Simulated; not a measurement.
# Calculated records

Some values are withheld and marked by numbers in brackets.

### Monolayer T-HfS2, strain -4 %: surface electronic structure

The cell holds 3 atoms: 2 S and 1 Hf. Cell: a = 3.494 Å, b = 3.494 Å, c = 17.859 Å, α = 90.0°, β = 90.0°, γ = 120.0°. It derives from HfS2. How the cell was made: sheets cut from a layered crystal; 1 sheet; biaxial strain (%): -4.; then relaxed. Regions: L1, 1 atom (1 S); L2, 1 atom (1 Hf); L3, 1 atom (1 S). Vacuum lies along c.

```yaml
method: DFT, PBEsol, plane-wave PAW, scalar-relativistic; PAW set soft_1
program: unnamed code
settings_of_one_run: cutoff 420 eV, 12×12×1 k-mesh, Fermi-Dirac occupations, smearing width 0.02 eV, photon energies (21.2, 60, 1486.7, 8047.8, 9251.7) eV, gaussian fwhm 0.2 eV, lorentzian fwhm at zero 0.1 eV, lorentzian slope 0.05 eV per eV, sample temperature 300 K, light linear, emission gaussian fwhm 0.3 eV, emission angle 75 deg from the normal, DOS method Gaussian, spectral half width 0.05 eV, supercell matrix ([1, 0, 0], [0, 1, 0], [0, 0, 1]), paw, PAW set soft 1
cost: 3 runs, 34 s in all on 4 threads of Intel Xeon at 2.50GHz (Skylake/Cascade Lake), shared host (the runs of this entry)
notes: Spin–orbit coupling is left out, which matters for the heavy atoms here. The affinity uses the Kohn–Sham gap, which is too small, so the true affinity is lower and the true ionisation potential usually higher.
ionisation_potential: 6.03 eV
electron_affinity_kohn_sham: [1]
```

### Bands by layer and vacuum level of the (110) face of zinc-blende GaP (14-atom slab)

The cell holds 14 atoms: 7 P and 7 Ga. Its edges and angles: a = 3.854 Å, b = 5.451 Å, c = 25.863 Å, α = 90.0°, β = 90.0°, γ = 90.0°. It derives from GaP. How the cell was made: stoichiometric; both faces alike; atomic planes: 7.; then relaxed. Regions: L1, 2 atoms (1 Ga and 1 P); L2, 2 atoms (1 P and 1 Ga); L3, 2 atoms (1 P and 1 Ga); mid, 2 atoms (1 Ga and 1 P); rest, 6 atoms (3 Ga and 3 P). Vacuum lies along c.

```yaml
method: DFT, PBEsol, plane-wave PAW, scalar-relativistic; PAW set soft_1
program: unnamed code
settings_of_one_run: cutoff 420 eV, 8×6×1 k-mesh, Fermi-Dirac occupations, smearing width 0.02 eV, photon energies (21.2, 60, 1486.7, 5950, 8047.8) eV, gaussian fwhm 0.6 eV, lorentzian fwhm at zero 0.2 eV, lorentzian slope 0.05 eV per eV, sample temperature 77 K, light linear, analyser angle 54.7 deg from the beam (unpolarised) or the polarisation (linear), emission gaussian fwhm 0.3 eV, emission angle 75 deg from the normal, DOS method Gaussian, spectral half width 0.08 eV, supercell matrix ([1, 0, 0], [0, 1, 0], [0, 0, 1]), primitive lattice ([3.854439, 0.0, 0.0], [0.0, 5.451, 0.0], [0.0, 0.0, 25.863317]) Å, paw, PAW set soft 1
cost: 2 runs, 4.6 min in all on 4 threads of Intel Xeon at 2.50GHz (Skylake/Cascade Lake), shared host (the runs of this entry)
notes: The program’s warnings: xc potential rough in thin density. At 1486.7 eV the valence spectrum has its highest listed peaks within 13 eV at 1.7 eV (P 3p), 6.1 eV (Ga 4s) and 10.0 eV (P 3s), and the deeper Ga 3d line at 14.5 eV is higher still (without the spin–orbit splitting that a measurement shows). The affinity uses the Kohn–Sham gap, which is too small, so the true affinity is lower and the true ionisation potential usually higher.
ionisation_potential: 5.32 eV
electron_affinity_kohn_sham: 4.46 eV
```

The valence top of the (110) face of zinc-blende GaP (14-atom slab) lies 5.32 eV below the vacuum and the lowest empty level 4.46 eV. The gap on the path is indirect, from Γ to X.

### Angle-resolved view of the (110) face of zinc-blende BN (18-atom slab)

The cell holds 18 atoms: 9 N and 9 B. Its edges and angles: a = 2.556 Å, b = 3.615 Å, c = 24.525 Å, α = 90.0°, β = 90.0°, γ = 90.0°. It derives from BN. How the cell was made: stoichiometric; both faces alike; atomic planes: 9.; then relaxed. Regions: L1, 2 atoms (1 B and 1 N); L2, 2 atoms (1 N and 1 B); L3, 2 atoms (1 N and 1 B); mid, 6 atoms (3 B and 3 N); rest, 6 atoms (3 B and 3 N). Vacuum lies along c.

```yaml
method: DFT, PBEsol, plane-wave PAW, scalar-relativistic; PAW set soft_1
program: unnamed code
settings_of_one_run: cutoff 420 eV, 10×8×1 k-mesh, Fermi-Dirac occupations, smearing width 0.02 eV, photon energies (21.2, 40.8, 100, 1486.7, 8047.8) eV, gaussian fwhm 0.2 eV, lorentzian fwhm at zero 0.1 eV, lorentzian slope 0.08 eV per eV, sample temperature 77 K, light linear, emission gaussian fwhm 0.3 eV, DOS method Gaussian, spectral half width 0.08 eV, supercell matrix ([1, 0, 0], [0, 1, 0], [0, 0, 1]), primitive lattice ([2.556191, 0.0, 0.0], [0.0, 3.615, 0.0], [0.0, 0.0, 24.524764]) Å, paw, PAW set soft 1
cost: 2 runs, 2.7 min in all on 4 threads of Intel Xeon at 2.50GHz (Skylake/Cascade Lake), shared host (the runs of this entry)
notes: The program’s warnings: xc potential rough in thin density. The affinity uses the Kohn–Sham gap, which is too small, so the true affinity is lower and the true ionisation potential usually higher.
ionisation_potential: 6.70 eV
electron_affinity_kohn_sham: [2]
states_held_at_the_top: -0.06 eV at S (43 % on each face); -0.16 eV at S (45 % on each face); -0.38 eV at Y (46 % on each face); -0.41 eV at Y (46 % on each face)
```

**Angle-resolved view of the (110) face of zinc-blende GaP (10-atom slab)**

The cell holds 10 atoms: 5 P and 5 Ga. Its edges and angles: a = 3.854 Å, b = 5.451 Å, c = 22.009 Å, α = 90.0°, β = 90.0°, γ = 90.0°. It derives from GaP. How the cell was made: stoichiometric; both faces alike; atomic planes: 5.; then relaxed. Regions: L1, 2 atoms (1 Ga and 1 P); L2, 2 atoms (1 Ga and 1 P); L3, 2 atoms (1 Ga and 1 P); rest, 4 atoms (2 Ga and 2 P). Vacuum lies along c.

```xyz
10
Lattice="3.8544 0.0000 0.0000 0.0000 5.4510 0.0000 0.0000 0.0000 22.0089" Properties=species:S:1:pos:R:3
P     1.9272    1.5015   15.0425
Ga    0.0000    0.3711   14.4182
Ga    1.9272    2.6867   12.9871
P     0.0000    4.0506   12.9185
Ga    0.0000    0.0000   11.0044
P     1.9272    1.3627   11.0044
Ga    1.9272    2.6867    9.0218
P     0.0000    4.0506    9.0904
Ga    0.0000    0.3711    7.5907
P     1.9272    1.5015    6.9663
```

```yaml
method: DFT, PBEsol, plane-wave PAW, scalar-relativistic; PAW set soft_1
program: unnamed code
settings_of_one_run: cutoff 420 eV, 8×6×1 k-mesh, Fermi-Dirac occupations, smearing width 0.02 eV, photon energies (21.2, 40.8, 250, 1486.7, 5414.7) eV, gaussian fwhm 0.2 eV, lorentzian fwhm at zero 0.2 eV, lorentzian slope 0.08 eV per eV, sample temperature 300 K, light linear, analyser angle 30 deg from the beam (unpolarised) or the polarisation (linear), emission gaussian fwhm 0.8 eV, emission angle 45 deg from the normal, DOS method Gaussian, spectral half width 0.15 eV, supercell matrix ([1, 0, 0], [0, 1, 0], [0, 0, 1]), primitive lattice ([3.854439, 0.0, 0.0], [0.0, 5.451, 0.0], [0.0, 0.0, 22.008878]) Å, paw, PAW set soft 1
cost: 2 runs, 3.2 min in all on 4 threads of Intel Xeon at 2.50GHz (Skylake/Cascade Lake), shared host (the runs of this entry)
notes: The program’s warnings: xc potential rough in thin density. At 1486.7 eV the valence spectrum has its highest listed peaks within 13 eV at 1.7 eV (mixed, P 3p leading), 2.8 eV (mixed, P 3p leading), 6.0 eV (Ga 4s) and 10.0 eV (P 3s), and the deeper Ga 3d line at 14.5 eV is higher still (without the spin–orbit splitting that a measurement shows). The affinity uses the Kohn–Sham gap, which is too small, so the true affinity is lower and the true ionisation potential usually higher.
ionisation_potential: 5.36 eV
electron_affinity_kohn_sham: 4.48 eV
states_held_at_the_top: -1.13 eV at X (48 % on each face)
```

The valence top of the (110) face of zinc-blende GaP (10-atom slab) lies 5.36 eV below the vacuum and the lowest empty level 4.48 eV. The gap on the path is indirect, from Γ to X.

**Question.** What are the withheld values?

[1] electron affinity (Kohn–Sham) (HfS2): 5.33 eV. The valence top of monolayer T-HfS2, strain -4 % lies 6.03 eV below the vacuum and the lowest empty level 5.33 eV.
[2] electron affinity (Kohn–Sham) (BN): 4.31 eV. The valence top of the (110) face of zinc-blende BN (18-atom slab) lies 6.70 eV below the vacuum and the lowest empty level 4.31 eV.

[Logs are printed without paths, hosts, clocks, repeated set-up lines and the standing remarks that a program may print on its own settings, such as how far it seeks lower states.]

[Hosts, paths, dates, database ids (printed as entryN), source tags and the programs' standing remarks are cut or masked in the printed files.]

[Maps of the electrostatic potential energy from the program leave out the sawtooth potential of an applied field or a dipole correction, so their vacuum need not be flat; work functions include it.]
